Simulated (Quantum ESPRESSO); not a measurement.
**LiVS2: parallel and opposed starts**

A self-consistent run ends on one state, which hangs on the start. Several orders of LiVS2 are started in Quantum ESPRESSO and their energies compared.

Main program and level: Quantum ESPRESSO 7.5; PBEsol with U = 3.2 eV on V d (ortho-atomic projectors); plane waves with GBRV 1.5 PBEsol potentials, no spin-orbit coupling.

**1. The starting structure**

Symmetry: P-3m1, No. 164, trigonal system. Conventional cell: a = 3.380 Å, b = 3.380 Å, c = 6.138 Å, α = 90.00°, β = 90.00°, γ = 120.00°. Nearest to Li lie 6 S at 2.54 Å. V has 6 S at 2.43 Å nearest. Nearest to S lie 3 V at 2.43 Å and 3 Li at 2.54 Å. Farther neighbours and most contacts between anions are not listed.

The cell comes from the Crystallography Open Database.

**2. Run 1, typed as ferro +**

The signs are those of the starting moments on the seeded atoms, the atoms that are given a moment.

The input, pw.in:

```
&CONTROL
  calculation = 'scf'
  prefix = 'pwscf'
  outdir = './tmp'
  pseudo_dir = './pseudo'
  disk_io = 'nowf'
/
&SYSTEM
  ibrav = 0
  celldm(1) = 8
  nat = 4
  ntyp = 3
  ecutwfc = 40
  ecutrho = 280
  nbnd = 23
  occupations = 'smearing'
  smearing = 'fd'
  degauss = 0.00367493
  nspin = 2
  starting_magnetization(1) = 0
  starting_magnetization(2) = 0.1538
  starting_magnetization(3) = 0
/
&ELECTRONS
  conv_thr = 8d-09
  electron_maxstep = 150
  mixing_beta = 0.3
/
ATOMIC_SPECIES
Li      6.9400 li_pbesol_v1.4.uspp.F.UPF
V      50.9415 v_pbesol_v1.4.uspp.F.UPF
S      32.0600 s_pbesol_v1.4.uspp.F.UPF
CELL_PARAMETERS alat
   0.7984801523841    0.0000000000000    0.0000000000000
  -0.3992400761920    0.6915040963793    0.0000000000000
   0.0000000000000    0.0000000000000    1.4499159906957
ATOMIC_POSITIONS crystal
Li      0.0000000000    0.0000000000    0.5000000000
V       0.0000000000    0.0000000000    0.0000000000
S       0.3333333333    0.6666666667    0.2350000000
S       0.6666666667    0.3333333333    0.7650000000
K_POINTS automatic
6 6 6 0 0 0
HUBBARD {ortho-atomic}
U V-3d 3.2000
```

Started as:

```console
OMP_NUM_THREADS=1 mpirun -n 4 pw.x -nk 4 -in pw.in > pw.out
```

The program printed:

```text
Program PWSCF v.7.5 starts
     [... lines left out ...]
     number of atoms/cell      =            4
     [... lines left out ...]
     number of electrons       =        28.00
     number of Kohn-Sham states=           23
     kinetic-energy cutoff     =      40.0000  Ry
     charge density cutoff     =     280.0000  Ry
     scf convergence threshold =      8.0E-09
     [... lines left out ...]
     12 Sym. Ops., with inversion, found
     [... lines left out ...]
     number of k points=    34  Fermi-Dirac smearing, width (Ry)=  0.0037
     [... lines left out ...]
     iteration #150     ecut=    40.00 Ry     beta= 0.30
     [... lines left out ...]
     estimated scf accuracy    <       0.00089311 Ry
     total magnetization       =     2.00 Bohr mag/cell
     absolute magnetization    =     2.77 Bohr mag/cell
     [... lines left out ...]
     convergence NOT achieved after 150 iterations: stopping
   JOB DONE.
[key lines of the parts left out:]
total energy              =    -207.50279082 Ry
```

It took 55 s on 4 MPI ranks of AMD EPYC 9R45 (Zen 5), shared host; peak memory 0.46 GiB.

Residual by cycle:

cycle, log10 residual and a bar from the least value:
```
        1        1.3 ##############################
       15       -1.0 #########
       28       -1.8 ##
       42       -2.0 
       55       -1.9 
       69       -2.0 
       82       -1.7 ###
       96       -1.0 #########
      109       -1.7 ###
      123       -0.6 ############
      136       -2.0 
      150       -1.9 #
```

No converged result was reached; the numbers in the log don't describe the system.

After 150 cycles the residual stands at 0.012, against 0.030 at cycle 76 and a least value of 0.0060. The cap of 150 cycles in the input ended the loop.

**3. Run 2 (antiferro q=(0,1/2,0) +−)**

This order needs a doubled cell of 8 atoms. The wavevector q is in fractions of the reciprocal vectors of the crystal's primitive cell, as the cells of these inputs are built from it; moments change sign between cells as cos(2π q·R).

The input, pw.in:

```
&CONTROL
  calculation = 'scf'
  prefix = 'pwscf'
  outdir = './tmp'
  pseudo_dir = './pseudo'
  disk_io = 'nowf'
/
&SYSTEM
  ibrav = 0
  celldm(1) = 8
  nat = 8
  ntyp = 4
  ecutwfc = 40
  ecutrho = 280
  nbnd = 39
  occupations = 'smearing'
  smearing = 'fd'
  degauss = 0.00367493
  nspin = 2
  starting_magnetization(1) = 0
  starting_magnetization(2) = 0.1538
  starting_magnetization(3) = -0.1538
  starting_magnetization(4) = 0
/
&ELECTRONS
  conv_thr = 1.6d-08
  electron_maxstep = 150
  mixing_beta = 0.3
/
ATOMIC_SPECIES
Li      6.9400 li_pbesol_v1.4.uspp.F.UPF
V1     50.9415 v_pbesol_v1.4.uspp.F.UPF
V2     50.9415 v_pbesol_v1.4.uspp.F.UPF
S      32.0600 s_pbesol_v1.4.uspp.F.UPF
CELL_PARAMETERS alat
   0.7984801523841    0.0000000000000    0.0000000000000
  -0.7984801523841    1.3830081927586    0.0000000000000
   0.0000000000000    0.0000000000000    1.4499159906957
ATOMIC_POSITIONS crystal
Li      0.0000000000    0.0000000000    0.5000000000
Li      0.0000000000    0.5000000000    0.5000000000
V1      0.0000000000    0.0000000000    0.0000000000
V2      0.0000000000    0.5000000000    0.0000000000
S       0.3333333333    0.3333333334    0.2350000000
S       0.3333333333    0.8333333333    0.2350000000
S       0.6666666667    0.1666666666    0.7650000000
S       0.6666666667    0.6666666666    0.7650000000
K_POINTS automatic
6 3 6 0 0 0
HUBBARD {ortho-atomic}
U V1-3d 3.2000
U V2-3d 3.2000
```

The program printed:

```text
[banner, memory and clock lines left out]
Program PWSCF v.7.5 starts

     Message from routine setup:
     using ibrav=0 with symmetry is DISCOURAGED, use correct ibrav instead

     bravais-lattice index     =            0
     lattice parameter (alat)  =       8.0000  a.u.
     unit-cell volume          =     819.7882 (a.u.)^3
     number of atoms/cell      =            8
     number of atomic types    =            4
     number of electrons       =        56.00
     number of Kohn-Sham states=           39
     kinetic-energy cutoff     =      40.0000  Ry
     charge density cutoff     =     280.0000  Ry
     scf convergence threshold =      1.6E-08
     mixing beta               =       0.3000
     number of iterations used =            8  plain     mixing
     Exchange-correlation= SLA  PW   PSX  PSC
                           (   1   4  10   8   0   0   0)
     Hubbard projectors: ortho-atomic
     Hubbard parameters of DFT+U (Dudarev formulation) in eV:
     U(V1-3d) =  3.2000
     U(V2-3d) =  3.2000

     Internal variables: lda_plus_u =T, lda_plus_u_kind = 0

     Internal variables: orbital_resolved =F, hub_pot_fix =F, apply_U = F

     celldm(1)=   8.000000  celldm(2)=   0.000000  celldm(3)=   0.000000
     celldm(4)=   0.000000  celldm(5)=   0.000000  celldm(6)=   0.000000

     crystal axes: (cart. coord. in units of alat)
               a(1) = (   0.798480   0.000000   0.000000 )
               a(2) = (  -0.798480   1.383008   0.000000 )
               a(3) = (   0.000000   0.000000   1.449916 )

     reciprocal axes: (cart. coord. in units 2 pi/alat)
               b(1) = (  1.252379  0.723062 -0.000000 )
               b(2) = (  0.000000  0.723062  0.000000 )
               b(3) = (  0.000000 -0.000000  0.689695 )

     PseudoPot. # 1 for Li read from file:
     li_pbesol_v1.4.uspp.F.UPF
     Pseudo is Ultrasoft, Zval =  3.0

     PseudoPot. # 2 for V  read from file:
     v_pbesol_v1.4.uspp.F.UPF
     Pseudo is Ultrasoft + core correction, Zval = 13.0

     PseudoPot. # 3 for V  read from file:
     v_pbesol_v1.4.uspp.F.UPF
     Pseudo is Ultrasoft + core correction, Zval = 13.0

     PseudoPot. # 4 for S  read from file:
     s_pbesol_v1.4.uspp.F.UPF
     Pseudo is Ultrasoft + core correction, Zval =  6.0

     atomic species   valence    mass     pseudopotential
     Li                3.00     6.94000     Li( 1.00)
     V1               13.00    50.94150     V ( 1.00)
     V2               13.00    50.94150     V ( 1.00)
     S                 6.00    32.06000     S ( 1.00)

     Starting magnetic structure
     atomic species   magnetization
     Li              0.000
     V1              0.154
     V2             -0.154
     S               0.000

      4 Sym. Ops., with inversion, found

   Cartesian axes

     site n.     atom                  positions (alat units)
         1        Li     tau(   1) = (   0.0000000   0.0000000   0.7249580  )
         2        Li     tau(   2) = (  -0.3992401   0.6915041   0.7249580  )
         3        V1     tau(   3) = (   0.0000000   0.0000000   0.0000000  )
         4        V2     tau(   4) = (  -0.3992401   0.6915041   0.0000000  )
         5        S      tau(   5) = (  -0.0000000   0.4610027   0.3407303  )
         6        S      tau(   6) = (  -0.3992401   1.1525068   0.3407303  )
         7        S      tau(   7) = (   0.3992401   0.2305014   1.1091857  )
         8        S      tau(   8) = (   0.0000000   0.9220055   1.1091857  )

     number of k points=    40  Fermi-Dirac smearing, width (Ry)=  0.0037
                       cart. coord. in units 2pi/alat
        k(    1) = (   0.0000000   0.0000000   0.0000000), wk =   0.0092593
        k(    2) = (   0.0000000   0.0000000   0.1149492), wk =   0.0185185
        k(    3) = (   0.0000000   0.0000000   0.2298984), wk =   0.0185185
        k(    4) = (   0.0000000   0.0000000  -0.3448476), wk =   0.0092593
        k(    5) = (   0.0000000   0.2410205   0.0000000), wk =   0.0185185
        [... 35 further k-points ...]

     Dense  grid:    64773 G-vectors     FFT dimensions: (  36,  72,  64)

     Smooth grid:    28039 G-vectors     FFT dimensions: (  25,  54,  48)

     Check: negative core charge=   -0.000001
     Generating pointlists ...
     new r_m :   0.2476 (alat units)  1.9804 (a.u.) for type    1
     new r_m :   0.2365 (alat units)  1.8917 (a.u.) for type    2
     new r_m :   0.2365 (alat units)  1.8917 (a.u.) for type    3
     new r_m :   0.2365 (alat units)  1.8917 (a.u.) for type    4

     Initial potential from superposition of free atoms

     starting charge      55.0960, renormalised to      56.0000

     negative rho (up, down):  9.716E-04 9.716E-04

     STARTING HUBBARD OCCUPATIONS:

     =================== HUBBARD OCCUPATIONS ===================
     ------------------------ ATOM    3 ------------------------
     Tr[ns(  3)] (up, down, total) =   3.00000  0.00000  3.00000
     Atomic magnetic moment for atom   3 =   3.00000
     [... lines left out ...]
     ------------------------ ATOM    4 ------------------------
     Tr[ns(  4)] (up, down, total) =   0.00000  3.00000  3.00000
     Atomic magnetic moment for atom   4 =  -3.00000
     [... lines left out ...]
     Number of occupied Hubbard levels =    6.0000

     Atomic wfc used for Hubbard projectors are orthogonalized

     Starting wfcs are   46 randomized atomic wfcs

     Self-consistent Calculation

     iteration #  1     ecut=    40.00 Ry     beta= 0.30
     Davidson diagonalization with overlap
     ethr =  1.00E-02,  avg # of iterations =  4.8

     =================== HUBBARD OCCUPATIONS ===================
     ------------------------ ATOM    3 ------------------------
     Tr[ns(  3)] (up, down, total) =   2.16469  0.47259  2.63728
     Atomic magnetic moment for atom   3 =   1.69210
     [... lines left out ...]
     ------------------------ ATOM    4 ------------------------
     Tr[ns(  4)] (up, down, total) =   0.47265  2.16428  2.63694
     Atomic magnetic moment for atom   4 =  -1.69163
     [... lines left out ...]
     Number of occupied Hubbard levels =    5.2742

     negative rho (up, down):  1.186E-03 1.186E-03

     total energy              =    -414.10218021 Ry
     estimated scf accuracy    <       3.00354028 Ry

     total magnetization       =     0.00 Bohr mag/cell
     absolute magnetization    =     3.48 Bohr mag/cell

     iteration #  2     ecut=    40.00 Ry     beta= 0.30
     Davidson diagonalization with overlap
     ethr =  5.36E-03,  avg # of iterations =  2.9

     negative rho (up, down):  1.053E-03 1.053E-03

     total energy              =    -414.53063104 Ry
     estimated scf accuracy    <       3.47040140 Ry

     total magnetization       =    -0.00 Bohr mag/cell
     absolute magnetization    =     5.67 Bohr mag/cell

     [... further iterations left out ...]

     iteration # 55     ecut=    40.00 Ry     beta= 0.30
     Davidson diagonalization with overlap
     ethr =  8.02E-11,  avg # of iterations =  2.9

     negative rho (up, down):  1.087E-03 1.087E-03

     total energy              =    -415.05532647 Ry
     estimated scf accuracy    <       0.00000002 Ry

     total magnetization       =    -0.00 Bohr mag/cell
     absolute magnetization    =     4.43 Bohr mag/cell

     iteration # 56     ecut=    40.00 Ry     beta= 0.30
     Davidson diagonalization with overlap
     ethr =  3.31E-11,  avg # of iterations =  3.1

     negative rho (up, down):  1.087E-03 1.087E-03

     Magnetic moment per site  (integrated on atomic sphere of radius R)
     atom   1 (R=0.248)  charge=  2.3740  magn= -0.0006
     atom   2 (R=0.248)  charge=  2.3740  magn=  0.0006
     atom   3 (R=0.236)  charge= 10.7769  magn=  1.7275
     atom   4 (R=0.236)  charge= 10.7769  magn= -1.7276
     atom   5 (R=0.236)  charge=  4.2406  magn=  0.0239
     atom   6 (R=0.236)  charge=  4.2406  magn= -0.0239
     atom   7 (R=0.236)  charge=  4.2406  magn= -0.0239
     atom   8 (R=0.236)  charge=  4.2406  magn=  0.0239

     End of self-consistent calculation

     =================== HUBBARD OCCUPATIONS ===================
     ------------------------ ATOM    3 ------------------------
     Tr[ns(  3)] (up, down, total) =   2.84534  0.78509  3.63043
     Atomic magnetic moment for atom   3 =   2.06024
     [... lines left out ...]
     ------------------------ ATOM    4 ------------------------
     Tr[ns(  4)] (up, down, total) =   0.78508  2.84538  3.63046
     Atomic magnetic moment for atom   4 =  -2.06030
     [... lines left out ...]
     Number of occupied Hubbard levels =    7.2609

     [... lines left out ...]
     the Fermi energy is     8.6456 ev

!    total energy              =    -415.05532662 Ry
     estimated scf accuracy    <          6.9E-09 Ry
     smearing contrib. (-TS)   =      -0.00001540 Ry
     internal energy E=F+TS    =    -415.05531122 Ry

     The total energy is F=E-TS. E is the sum of the following terms:
     one-electron contribution =    -210.91054232 Ry
     hartree contribution      =     123.14814597 Ry
     xc contribution           =     -79.42552030 Ry
     ewald contribution        =    -248.17229639 Ry
     Hubbard energy            =       0.30490182 Ry

     total magnetization       =    -0.00 Bohr mag/cell
     absolute magnetization    =     4.43 Bohr mag/cell

     convergence has been achieved in  56 iterations
```

It took 2.1 min on 4 MPI ranks; peak memory 0.88 GiB.

Spin moment in the atom's sphere by atom:

| atom | spin moment in the atom's sphere (μB) |
| --- | --- |
| Li1 | 0.00 |
| Li2 | 0.00 |
| V3 | 1.73 |
| V4 | -1.73 |
| S5 | 0.02 |
| S6 | -0.02 |
| S7 | -0.02 |
| S8 | 0.02 |

This step gave:

- smearing term TS: 2.10e-4 eV
- magnetization: 0 μB
- absolute magnetization: 4.431 μB
- final state: antiferromagnetic

Spin density in the bc plane at fractional x = 0.000, with atoms of Li and V within 0.2 Å of it.

Ten even steps from '_' (-2.2 e/Å³) to '@' (2.0 e/Å³), each cell a mean:
```
@@**++++++++++==--__::====++++++++**%%
##++++++++++++====----==++++++++++++**
++++++++++++++++======++++++++++++++++
++++++++++++++++++++++++++++++++++++++
++++++++++++++++++++++++++++++++++++++
++++++++++++++++++++++++++++++++++++++
++++++++++++++++++++++++++++++++++++++
++++++++++++++++++++++++++++++++++++++
++++++++++++++++++++++++++++++++++++++
++++++++++++++++++++++++++++++++++++++
++++++++++++++++++++++++++++++++++++++
++++++++++++++++++++++++++++++++++++++
++++++++++++++++++++++++++++++++++++++
++++++++++++++++++==++++++++++++++++++
**++++++++++++++========++++++++++++++
@@**++++++++++++==..::====++++++++++##
@@%%**++++++++==::..__--==++++++++**%%
```
Columns run along b (6.8 Å), rows up along c (6.1 Å). Atoms in or near the plane, at fractional coordinates: Li at (0.00, 0.50), Li at (0.50, 0.50), V at (0.00, 0.00), V at (0.50, 0.00).

Valence density in the bc plane at fractional x = 0.000, with atoms of Li and V within 0.2 Å of it. It is the smooth field of the valence electrons, not physical close to the nuclei.

Ten steps, logarithmic in the rise over the least value, from '0' (0 e/Å³) to '9' (12 e/Å³), each cell a mean:
```
9842112489962111369
7522222357642222246
3222222223222232222
1122332211112333211
0112332100012232210
0011221100001222100
2100110002100111001
8400000048610000016
9500000059820000028
5200000025400000003
0001111000001111100
0012222100011222110
0112332110112333211
2122332212112333211
5322222235432222224
9742112379852111258
8952112598973111379
```
Columns run along b (6.8 Å), rows up along c (6.1 Å). Atoms in or near the plane, at fractional coordinates: Li at (0.00, 0.50), Li at (0.50, 0.50), V at (0.00, 0.00), V at (0.50, 0.00).

**4. Start 3: antiferro q=(0,0,1/2) +−**

This order needs a doubled cell of 8 atoms.

The input, pw.in:

```
&CONTROL
  calculation = 'scf'
  prefix = 'pwscf'
  outdir = './tmp'
  pseudo_dir = './pseudo'
  disk_io = 'nowf'
/
&SYSTEM
  ibrav = 0
  celldm(1) = 8
  nat = 8
  ntyp = 4
  ecutwfc = 40
  ecutrho = 280
  nbnd = 39
  occupations = 'smearing'
  smearing = 'fd'
  degauss = 0.00367493
  nspin = 2
  starting_magnetization(1) = 0
  starting_magnetization(2) = 0.1538
  starting_magnetization(3) = -0.1538
  starting_magnetization(4) = 0
/
&ELECTRONS
  conv_thr = 1.6d-08
  electron_maxstep = 150
  mixing_beta = 0.3
/
ATOMIC_SPECIES
Li      6.9400 li_pbesol_v1.4.uspp.F.UPF
V1     50.9415 v_pbesol_v1.4.uspp.F.UPF
V2     50.9415 v_pbesol_v1.4.uspp.F.UPF
S      32.0600 s_pbesol_v1.4.uspp.F.UPF
CELL_PARAMETERS alat
   0.7984801523841    0.0000000000000    0.0000000000000
  -0.3992400761920    0.6915040963793    0.0000000000000
   0.0000000000000    0.0000000000000    2.8998319813914
ATOMIC_POSITIONS crystal
Li      0.0000000000    0.0000000000    0.2500000000
Li      0.0000000000    0.0000000000    0.7500000000
V1      0.0000000000    0.0000000000    0.0000000000
V2      0.0000000000    0.0000000000    0.5000000000
S       0.3333333333    0.6666666667    0.1175000000
S       0.3333333333    0.6666666667    0.6175000000
S       0.6666666667    0.3333333333    0.3825000000
S       0.6666666667    0.3333333333    0.8825000000
K_POINTS automatic
6 6 3 0 0 0
HUBBARD {ortho-atomic}
U V1-3d 3.2000
U V2-3d 3.2000
```

The program printed:

```text
     [... lines left out ...]
Program PWSCF v.7.5 starts
     [... lines left out ...]
     number of atoms/cell      =            8
     [... lines left out ...]
     number of electrons       =        56.00
     number of Kohn-Sham states=           39
     kinetic-energy cutoff     =      40.0000  Ry
     charge density cutoff     =     280.0000  Ry
     scf convergence threshold =      1.6E-08
     [... lines left out ...]
     12 Sym. Ops., with inversion, found
     [... lines left out ...]
     number of k points=    17  Fermi-Dirac smearing, width (Ry)=  0.0037
     [... lines left out ...]
     iteration # 55     ecut=    40.00 Ry     beta= 0.30
     [... lines left out ...]
     Magnetic moment per site  (integrated on atomic sphere of radius R)
     atom   1 (R=0.248)  charge=  2.3795  magn=  0.0000
     atom   2 (R=0.248)  charge=  2.3795  magn=  0.0000
     atom   3 (R=0.236)  charge= 10.7780  magn=  1.7773
     atom   4 (R=0.236)  charge= 10.7787  magn= -1.7776
     atom   5 (R=0.236)  charge=  4.2430  magn= -0.0488
     atom   6 (R=0.236)  charge=  4.2427  magn=  0.0489
     atom   7 (R=0.236)  charge=  4.2427  magn=  0.0489
     atom   8 (R=0.236)  charge=  4.2430  magn= -0.0488
     [... lines left out ...]
     Tr[ns(  3)] (up, down, total) =   2.87322  0.74920  3.62242
     [... lines left out ...]
     Tr[ns(  4)] (up, down, total) =   0.74913  2.87331  3.62244
     [... lines left out ...]
     the Fermi energy is     8.7782 ev
!    total energy              =    -415.05153408 Ry
     estimated scf accuracy    <          6.3E-09 Ry
     smearing contrib. (-TS)   =      -0.00000473 Ry
     [... lines left out ...]
     total magnetization       =    -0.00 Bohr mag/cell
     absolute magnetization    =     4.50 Bohr mag/cell
     convergence has been achieved in  55 iterations
```

Run time: 63 s. Hardware: 4 MPI ranks; peak memory 0.76 GiB; 4.2 min of CPU time.

Spin moment in the atom's sphere by atom:

| atom | spin moment in the atom's sphere (μB) |
| --- | --- |
| Li1 | 0.00 |
| Li2 | 0.00 |
| V3 | 1.78 |
| V4 | -1.78 |
| S5 | -0.05 |
| S6 | 0.05 |
| S7 | 0.05 |
| S8 | -0.05 |

This step gave:

- smearing term TS: 6.44e-5 eV
- magnetization: 0 μB
- absolute magnetization: 4.503 μB
- final state: antiferromagnetic

**5. Ranking**

An order is kept where moments of 0.15 μB or more survive with the typed signs; meshes match where a doubled cell samples the same k points as the first cell.

Orders:

| start | final state | typed order kept | energy over the lowest (meV a seeded atom) | largest site moment (μB) | net moment (μB a cell of the first run) | mesh matched | CPU time (s) |
| --- | --- | --- | --- | --- | --- | --- | --- |
| antiferro q=(0,1/2,0) +- | antiferromagnetic | yes | 0 | 1.728 | 0 | yes | 504.6 |
| antiferro q=(0,0,1/2) +- | antiferromagnetic | yes | 25.8 | 1.778 | 0 | yes | 251.3 |

(Part 1 of 2 ends here.)

[Logs and program files are shortened in this print: banners, set-up blocks, solver, clock and traceback lines can be left out without a mark of their own.]

[Logs are printed without paths, hosts, clocks, repeated set-up lines and the standing remarks that a program may print on its own settings, such as how far it seeks lower states.]

[Hosts, paths, dates, database ids (printed as entryN), source tags and the programs' standing remarks are cut or masked in the printed files.]

[Where a cell is said to come from a database of computed structures, the database is the Materials Project.]
